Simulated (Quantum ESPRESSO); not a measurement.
**Bands by layer and vacuum level of monolayer T-TaS2, strain -2 %**

How far below the vacuum do the levels of monolayer T-TaS2, strain -2 % lie, and where along the normal do they sit? The plain 1×1 cell leaves out the charge-density wave that the real sheet forms. Spin–orbit coupling is left out of the bands unless a step names it.

Program: Quantum ESPRESSO 7.5. Level of theory: DFT, PBEsol, plane waves, ultrasoft GBRV pseudopotentials, scalar-relativistic. Results are calculated unless marked as measured.

## Step 1: Starting point

The cell holds 3 atoms: 2 S and 1 Ta. Cell: a = 3.283 Å, b = 3.283 Å, c = 17.930 Å, α = 90.0°, β = 90.0°, γ = 120.0°. It derives from TaS2. How the cell was made: sheets cut from a layered crystal; 1 sheet; biaxial strain (%): -2. Regions: L1, 1 atom (1 S); L2, 1 atom (1 Ta); L3, 1 atom (1 S). Vacuum lies along c.

## Step 2: Self-consistent run

The self-consistent run comes first.

scf.in reads:

```
&control
  calculation = 'scf'
  prefix = 'pes'
  outdir = './tmp'
  pseudo_dir = './pp'
  tprnfor = .true.
/
&system
  ibrav = 0
  nat = 3
  ntyp = 2
  ecutwfc = 40.0
  ecutrho = 200.0
  occupations = 'smearing'
  nbnd = 21
  smearing = 'fd'
  degauss = 0.00147
  nspin = 2
  starting_magnetization(2) = -0.046
/
&electrons
  conv_thr = 1.8e-08
  mixing_beta = 0.3
  electron_maxstep = 120
  mixing_mode = 'local-TF'
/
ATOMIC_SPECIES
S 32.0600 s_pbesol_v1.4.uspp.F.UPF
Ta 180.9479 ta_pbesol_v1.uspp.F.UPF
CELL_PARAMETERS angstrom
 3.283000050 0.000000000 0.000000000
 -1.641500030 2.843160120 0.000000000
 0.000000000 0.000000000 17.929999740
ATOMIC_POSITIONS crystal
S 0.333333330 0.666666670 0.586338310
Ta 0.000000000 0.000000000 0.500000000
S 0.666666670 0.333333330 0.413661690
K_POINTS automatic
12 12 1 0 0 0
```

Command:

```sh
$ OMP_NUM_THREADS=1 mpirun -n 8 pw.x -nk 8 -in scf.in > scf.out
```

Log:

```text
Program PWSCF v.7.5 starts

     This program is part of the open-source Quantum ESPRESSO suite
     for quantum simulation of materials; please cite
         "P. Giannozzi et al., J. Phys.:Condens. Matter 21 395502 (2009);
         "P. Giannozzi et al., J. Phys.:Condens. Matter 29 465901 (2017);
         "P. Giannozzi et al., J. Chem. Phys. 152 154105 (2020);
          URL
     in publications or presentations arising from this work. More details at

     Parallel version (MPI & OpenMP), running on       8 processor cores
     Number of MPI processes:                 8
     Threads/MPI process:                     1

     MPI processes distributed on     1 nodes
     20839 MiB available memory on the printing compute node when the environment starts

     Current dimensions of program PWSCF are:
     Max number of different atomic species (ntypx) = 10
     Max number of k-points (npk) =  40000
     Max angular momentum in pseudopotentials (lmaxx) =  4
     Message from routine setup:
     using ibrav=0 with symmetry is DISCOURAGED, use correct ibrav instead

     K-points division:     npool     =       8
     Subspace diagonalization in iterative solution of the eigenvalue problem:
     a serial algorithm will be used

     G-vector sticks info
     --------------------
     sticks:   dense  smooth     PW     G-vecs:    dense   smooth      PW
     Sum         517     421    121                53685    38633    6435

     Using Slab Decomposition

     bravais-lattice index     =            0
     lattice parameter (alat)  =       6.2040  a.u.
     unit-cell volume          =    1129.4034 (a.u.)^3
     number of atoms/cell      =            3
     number of atomic types    =            2
     number of electrons       =        25.00
     number of Kohn-Sham states=           21
     kinetic-energy cutoff     =      40.0000  Ry
     charge density cutoff     =     200.0000  Ry
     scf convergence threshold =      1.8E-08
     mixing beta               =       0.3000
     number of iterations used =            8  local-TF  mixing
     Exchange-correlation= SLA  PW   PSX  PSC
                           (   1   4  10   8   0   0   0)

     celldm(1)=   6.203971  celldm(2)=   0.000000  celldm(3)=   0.000000
     celldm(4)=   0.000000  celldm(5)=   0.000000  celldm(6)=   0.000000

     crystal axes: (cart. coord. in units of alat)
               a(1) = (   1.000000   0.000000   0.000000 )
               a(2) = (  -0.500000   0.866025   0.000000 )
               a(3) = (   0.000000   0.000000   5.461468 )

     reciprocal axes: (cart. coord. in units 2 pi/alat)
               b(1) = (  1.000000  0.577351 -0.000000 )
               b(2) = (  0.000000  1.154701  0.000000 )
               b(3) = (  0.000000 -0.000000  0.183101 )

     PseudoPot. # 1 for S  read from file:
     ./pp/s_pbesol_v1.4.uspp.F.UPF
     Pseudo is Ultrasoft + core correction, Zval =  6.0
     Generated by new atomic code, or converted to UPF format
     Using radial grid of  907 points,  6 beta functions with:
                l(1) =   0
                l(2) =   0
                l(3) =   1
                l(4) =   1
                l(5) =   2
                l(6) =   2
     Q(r) pseudized with  8 coefficients,  rinner =    1.300   1.300   1.300
                                                       1.300   1.300

     PseudoPot. # 2 for Ta read from file:
     ./pp/ta_pbesol_v1.uspp.F.UPF
     Pseudo is Ultrasoft + core correction, Zval = 13.0
     Generated by new atomic code, or converted to UPF format
     Using radial grid of  921 points,  7 beta functions with:
                l(1) =   0
                l(2) =   0
                l(3) =   1
                l(4) =   1
                l(5) =   2
                l(6) =   2
                l(7) =   3
     Q(r) pseudized with  6 coefficients,  rinner =    1.300   1.300   1.300
                                                       1.300   1.300   1.300
                                                       1.300

     atomic species   valence    mass     pseudopotential
     S                 6.00    32.06000     S ( 1.00)
     Ta               13.00   180.94790     Ta( 1.00)

     Starting magnetic structure
     atomic species   magnetization
     S               0.000
     Ta             -0.046

     12 Sym. Ops., with inversion, found

   Cartesian axes

     site n.     atom                  positions (alat units)
         1        S      tau(   1) = (  -0.0000000   0.5773500   3.2022679  )
         2        Ta     tau(   2) = (   0.0000000   0.0000000   2.7307340  )
         3        S      tau(   3) = (   0.5000000   0.2886750   2.2592001  )

     number of k points=    19  Fermi-Dirac smearing, width (Ry)=  0.0015
                       cart. coord. in units 2pi/alat
        k(    1) = (   0.0000000   0.0000000   0.0000000), wk =   0.0069444
        k(    2) = (   0.0000000   0.0962251   0.0000000), wk =   0.0416667
        k(    3) = (   0.0000000   0.1924502   0.0000000), wk =   0.0416667
        k(    4) = (   0.0000000   0.2886753   0.0000000), wk =   0.0416667
        k(    5) = (   0.0000000   0.3849004   0.0000000), wk =   0.0416667
        k(    6) = (   0.0000000   0.4811254   0.0000000), wk =   0.0416667
        k(    7) = (   0.0000000  -0.5773505   0.0000000), wk =   0.0208333
        k(    8) = (   0.0833333   0.1443376   0.0000000), wk =   0.0416667
        k(    9) = (   0.0833333   0.2405627   0.0000000), wk =   0.0833333
        k(   10) = (   0.0833333   0.3367878   0.0000000), wk =   0.0833333
        k(   11) = (   0.0833333   0.4330129   0.0000000), wk =   0.0833333
        k(   12) = (   0.0833333   0.5292380   0.0000000), wk =   0.0833333
        k(   13) = (   0.1666667   0.2886753   0.0000000), wk =   0.0416667
        k(   14) = (   0.1666667   0.3849004   0.0000000), wk =   0.0833333
        k(   15) = (   0.1666667   0.4811254   0.0000000), wk =   0.0833333
        k(   16) = (   0.1666667   0.5773505   0.0000000), wk =   0.0416667
        k(   17) = (   0.2500000   0.4330129   0.0000000), wk =   0.0416667
        k(   18) = (   0.2500000   0.5292380   0.0000000), wk =   0.0833333
        k(   19) = (   0.3333333   0.5773505   0.0000000), wk =   0.0138889

     Dense  grid:    53685 G-vectors     FFT dimensions: (  27,  27, 160)

     Smooth grid:    38633 G-vectors     FFT dimensions: (  25,  25, 144)

     Estimated max dynamical RAM per process >     108.48 MB

     Estimated total dynamical RAM >     684.32 MB
     Generating pointlists ...
     new r_m :   0.3075 (alat units)  1.9077 (a.u.) for type    1
[...]
negative rho (up, down):  4.901E-02 4.900E-02

     total cpu time spent up to now is       17.6 secs

     total energy              =    -190.00793108 Ry
     estimated scf accuracy    <       0.00000007 Ry

     total magnetization       =     0.00 Bohr mag/cell
     absolute magnetization    =     0.00 Bohr mag/cell

     iteration # 13     ecut=    40.00 Ry     beta= 0.30
     Davidson diagonalization with overlap
     ethr =  2.81E-10,  avg # of iterations =  4.0

     negative rho (up, down):  4.901E-02 4.901E-02

     total cpu time spent up to now is       19.0 secs

     total energy              =    -190.00793115 Ry
     estimated scf accuracy    <       0.00000003 Ry

     total magnetization       =     0.00 Bohr mag/cell
     absolute magnetization    =     0.00 Bohr mag/cell

     iteration # 14     ecut=    40.00 Ry     beta= 0.30
     Davidson diagonalization with overlap
     ethr =  1.19E-10,  avg # of iterations =  2.0

     negative rho (up, down):  4.901E-02 4.901E-02

     Magnetic moment per site  (integrated on atomic sphere of radius R)
     atom   1 (R=0.307)  charge=  4.2765  magn= -0.0000
     atom   2 (R=0.307)  charge=  9.5482  magn=  0.0003
     atom   3 (R=0.307)  charge=  4.2765  magn= -0.0000

     total cpu time spent up to now is       20.0 secs

     End of self-consistent calculation

 ------ SPIN UP ------------

          k = 0.0000 0.0000 0.0000 (  4869 PWs)   bands (ev):

   -68.3974 -34.8799 -34.8016 -34.8016 -14.6546 -13.1145  -6.2205  -3.4532
    -3.4532  -2.5145  -0.2445  -0.2445   0.4757   0.4757   0.4897   4.4280
     4.4280   4.6174   4.9340   5.4684   5.8927

          k = 0.0000 0.0962 0.0000 (  4837 PWs)   bands (ev):

   -68.3963 -34.8751 -34.8260 -34.8070 -14.5410 -13.0960  -6.0835  -3.8752
    -3.3964  -2.1758  -1.1436  -0.7186   0.4030   0.9594   0.9721   4.0620
     4.3963   4.7865   5.1120   5.6980   6.4032

          k = 0.0000 0.1925 0.0000 (  4817 PWs)   bands (ev):

   -68.3931 -34.8931 -34.8621 -34.8222 -14.2188 -13.0435  -5.7027  -4.4659
    -3.2790  -2.5740  -1.8277  -1.2817   0.1212   1.4389   1.6026   3.6960
     4.4052   5.2105   5.5780   6.2169   7.2945

          k = 0.0000 0.2887 0.0000 (  4817 PWs)   bands (ev):

   -68.3888 -34.9835 -34.8442 -34.8430 -13.7508 -12.9564  -5.3084  -4.7552
    -3.9283  -3.2453  -1.9148  -1.5859  -0.3446   1.9022   2.0941   3.9532
     4.5669   5.8464   6.2447   6.8331   7.2496

          k = 0.0000 0.3849 0.0000 (  4835 PWs)   bands (ev):

   -68.3844 -35.0725 -34.8639 -34.8263 -13.2969 -12.7796  -5.6470  -4.8909
    -4.2396  -3.3652  -2.3570  -1.6158  -0.7269   2.4761   2.5265   4.7237
     4.7962   6.1754   6.5852   6.6979   7.3264

          k = 0.0000 0.4811 0.0000 (  4834 PWs)   bands (ev):

   -68.3813 -35.1365 -34.8791 -34.8131 -13.0953 -12.4378  -6.4006  -4.9083
    -4.0379  -3.5118  -2.6376  -1.5553  -0.9320   2.9358   3.1935   4.9620
     5.1724   5.7288   5.9888   7.5766   8.0897

          k = 0.0000-0.5774 0.0000 (  4836 PWs)   bands (ev):

   -68.3801 -35.1598 -34.8845 -34.8085 -13.0547 -12.2514  -6.7308  -4.7287
    -4.2377  -3.5713  -2.5742  -1.5269  -1.0075   3.1273   3.7213   4.9647
     5.0185   5.0772   6.7494   7.3061   8.6156

          k = 0.0833 0.1443 0.0000 (  4805 PWs)   bands (ev):

   -68.3941 -34.8704 -34.8662 -34.8186 -14.3227 -13.0608  -5.8207  -4.3176
    -3.3385  -2.0069  -1.9561  -1.3296   0.4564   1.0818   1.5297   3.8683
     4.2295   5.0770   5.4338   6.0634   7.0998

          k = 0.0833 0.2406 0.0000 (  4822 PWs)   bands (ev):

[...]
4.2620   5.5950   6.0156   6.6135   7.7468

          k = 0.0833 0.3368 0.0000 (  4822 PWs)   bands (ev):

[...]
4.8006   6.3255   6.7101   7.0145   7.3098

          k = 0.0833 0.4330 0.0000 (  4835 PWs)   bands (ev):

[...]
5.4384   6.1222   6.6025   7.2735   7.8984

          k = 0.0833 0.5292 0.0000 (  4838 PWs)   bands (ev):

[...]
5.1944   5.7253   6.6735   7.9465   8.3946

          k = 0.1667 0.2887 0.0000 (  4844 PWs)   bands (ev):

[...]
4.7640   6.2033   6.6945   7.1900   7.5554

          k = 0.1667 0.3849 0.0000 (  4826 PWs)   bands (ev):

[...]
5.4839   6.8630   7.0829   7.4673   7.8203

          k = 0.1667 0.4811 0.0000 (  4821 PWs)   bands (ev):

[...]
5.6625   6.6283   7.0182   7.9248   8.4027

          k = 0.1667 0.5774 0.0000 (  4828 PWs)   bands (ev):

[...]
5.3474   6.5549   7.0611   8.5999   8.8878

          k = 0.2500 0.4330 0.0000 (  4816 PWs)   bands (ev):

[...]
------ SPIN DOWN ----------

[...]
k = 0.0000-0.5774 0.0000 (  4836 PWs)   bands (ev):

[...]
k = 0.0833 0.5292 0.0000 (  4838 PWs)   bands (ev):

[...]
5.1946   5.7255   6.6737   7.9466   8.3946

          k = 0.1667 0.2887 0.0000 (  4844 PWs)   bands (ev):

[...]
4.7642   6.2033   6.6946   7.1900   7.5556

          k = 0.1667 0.3849 0.0000 (  4826 PWs)   bands (ev):

[...]
5.4841   6.8631   7.0830   7.4674   7.8204

          k = 0.1667 0.4811 0.0000 (  4821 PWs)   bands (ev):

[...]
5.6627   6.6285   7.0184   7.9249   8.4028

          k = 0.1667 0.5774 0.0000 (  4828 PWs)   bands (ev):

   -68.3789 -35.1291 -34.9417 -34.8038 -12.8492 -12.3109  -6.3107  -4.9353
    -4.0471  -3.6526  -3.2707  -2.6517   0.3142   2.7111   3.1291   4.2172
     5.3476   6.5551   7.0613   8.6000   8.8879

          k = 0.2500 0.4330 0.0000 (  4816 PWs)   bands (ev):

   -68.3799 -35.0919 -34.9543 -34.8080 -12.7213 -12.6486  -5.6516  -5.1082
    -3.9650  -3.7438  -3.6422  -2.6077   1.1714   1.3017   3.4622   3.7831
     5.8796   6.9000   7.6298   7.6611   8.2931

          k = 0.2500 0.5292 0.0000 (  4810 PWs)   bands (ev):

   -68.3783 -35.0947 -34.9915 -34.8016 -12.6593 -12.4189  -5.8122  -5.0973
    -4.4134  -3.6708  -3.4784  -2.9212   1.0909   1.9973   2.8816   4.1796
     5.5009   6.7847   7.7254   8.4791   9.3412

          k = 0.3333 0.5774 0.0000 (  4788 PWs)   bands (ev):

   -68.3777 -35.0505 -35.0505 -34.7991 -12.4885 -12.4885  -5.3063  -5.1588
    -5.1588  -3.4029  -3.4029  -3.2772   1.9220   1.9220   1.9538   4.8637
     4.8637   6.6357   8.7462   8.9716   8.9716

     the Fermi energy is     0.2652 ev

!    total energy              =    -190.00793116 Ry
     estimated scf accuracy    <          2.1E-09 Ry
     smearing contrib. (-TS)   =      -0.00018614 Ry
     internal energy E=F+TS    =    -190.00774502 Ry

     The total energy is F=E-TS. E is the sum of the following terms:
     one-electron contribution =    -811.19555727 Ry
     hartree contribution      =     405.85643536 Ry
     xc contribution           =     -58.81463634 Ry
     ewald contribution        =     274.14601323 Ry

     total magnetization       =     0.00 Bohr mag/cell
     absolute magnetization    =     0.00 Bohr mag/cell

     convergence has been achieved in  14 iterations

     negative rho (up, down):  4.901E-02 4.901E-02

     Forces acting on atoms (cartesian axes, Ry/au):

     atom    1 type  1   force =     0.00000000   -0.00000000    0.00200618
     atom    2 type  2   force =     0.00000000    0.00000000    0.00000000
     atom    3 type  1   force =     0.00000000    0.00000000   -0.00200618

     Total force =     0.002837     Total SCF correction =     0.000057

     XML data file, charge density, pseudopotentials, collected wavefunctions

     Called by init_run:

     Called by electrons:

     Called by c_bands:

     Called by *egterg:

     Called by h_psi:
                                        0.00s GPU  (     404 calls)

     General routines

     Parallel routines

=------------------------------------------------------------------------------=
   JOB DONE.
=------------------------------------------------------------------------------=
```

Elapsed: 21 s, on 8 MPI ranks of Arm Neoverse V1, shared host.

This step gave:

| Quantity | Value |
| --- | --- |
| free energy | -2585.1896 eV |
| Fermi energy | 0.2652 eV |

## Step 3: Planar potential and vacuum level

pp.x writes the bare plus Hartree potential and average.x takes its planar mean, whose flat part in the vacuum is the vacuum level.

pp.in reads:

```
&inputpp
  prefix = 'pes'
  outdir = './tmp'
  filplot = 'v.dat'
  plot_num = 11
/
```

average.in reads:

```
1
v.dat
1.0
400
3
3.779
```

Command:

```sh
$ OMP_NUM_THREADS=1 pp.x -in pp.in > pp.out
$ OMP_NUM_THREADS=1 average.x < average.in > average.out
```

Log:

```text
[banner, memory and clock lines left out]
Program POST-PROC v.7.5 starts

          URL

     ./tmp/pes.save/

     IMPORTANT: XC functional enforced from input :
     Exchange-correlation= PBESOL
                           (   1   4  10   8   0   0   0)
     Any further DFT definition will be discarded
     Please, verify this is what you really want

     G-vector sticks info

     negative rho (up, down):  4.901E-02 4.901E-02

     Calling punch_plot, plot_num =  11
     Writing data to file  v.dat
     Message from routine chdens:
     namelist plot not found or invalid, exiting
```

The job ended after 2.2 s (1 MPI rank).

Numbers from this step:

| Property | Result |
| --- | --- |
| work function, upper face | 5.050 eV |
| work function, lower face | 5.050 eV |

From the Fermi level. The planar mean, electrostatic potential by z:

| z (Å) | planar mean, electrostatic potential (eV) |
| --- | --- |
| 0.0 | 5.05 |
| 0.5 | 5.05 |
| 1.0 | 5.05 |
| 1.5 | 5.05 |
| 2.0 | 5.05 |
| 2.5 | 5.05 |
| 3.0 | 5.05 |
| 3.5 | 5.05 |
| 4.0 | 5.05 |
| 4.5 | 5.04 |
| 5.0 | 5.03 |
| 5.5 | 4.95 |
| 6.0 | 4.54 |
| 6.5 | 2.47 |
| 7.0 | -6.30 |
| 7.5 | -13.0 |
| 8.0 | -7.16 |
| 8.5 | -7.22 |
| 9.0 | -7.56 |
| 9.5 | -7.04 |
| 10.0 | -7.87 |
| 10.5 | -13.0 |
| 11.0 | -4.55 |
| 11.5 | 2.98 |
| 12.0 | 4.64 |
| 12.5 | 4.97 |
| 13.0 | 5.03 |
| 13.5 | 5.05 |
| 14.0 | 5.05 |
| 14.5 | 5.05 |
| 15.0 | 5.05 |
| 15.5 | 5.05 |
| 16.0 | 5.05 |
| 16.5 | 5.05 |
| 17.0 | 5.05 |
| 17.5 | 5.05 |

(Continued in part 2 of 3.)

[Logs are printed without paths, hosts, clocks, repeated set-up lines and the standing remarks that a program may print on its own settings, such as how far it seeks lower states.]

[Hosts, paths, dates, database ids (printed as entryN), source tags and the programs' standing remarks are cut or masked in the printed files.]

[Maps of the electrostatic potential energy from the unnamed code leave out the sawtooth potential of an applied field or a dipole correction, so their vacuum need not be flat; work functions include it.]
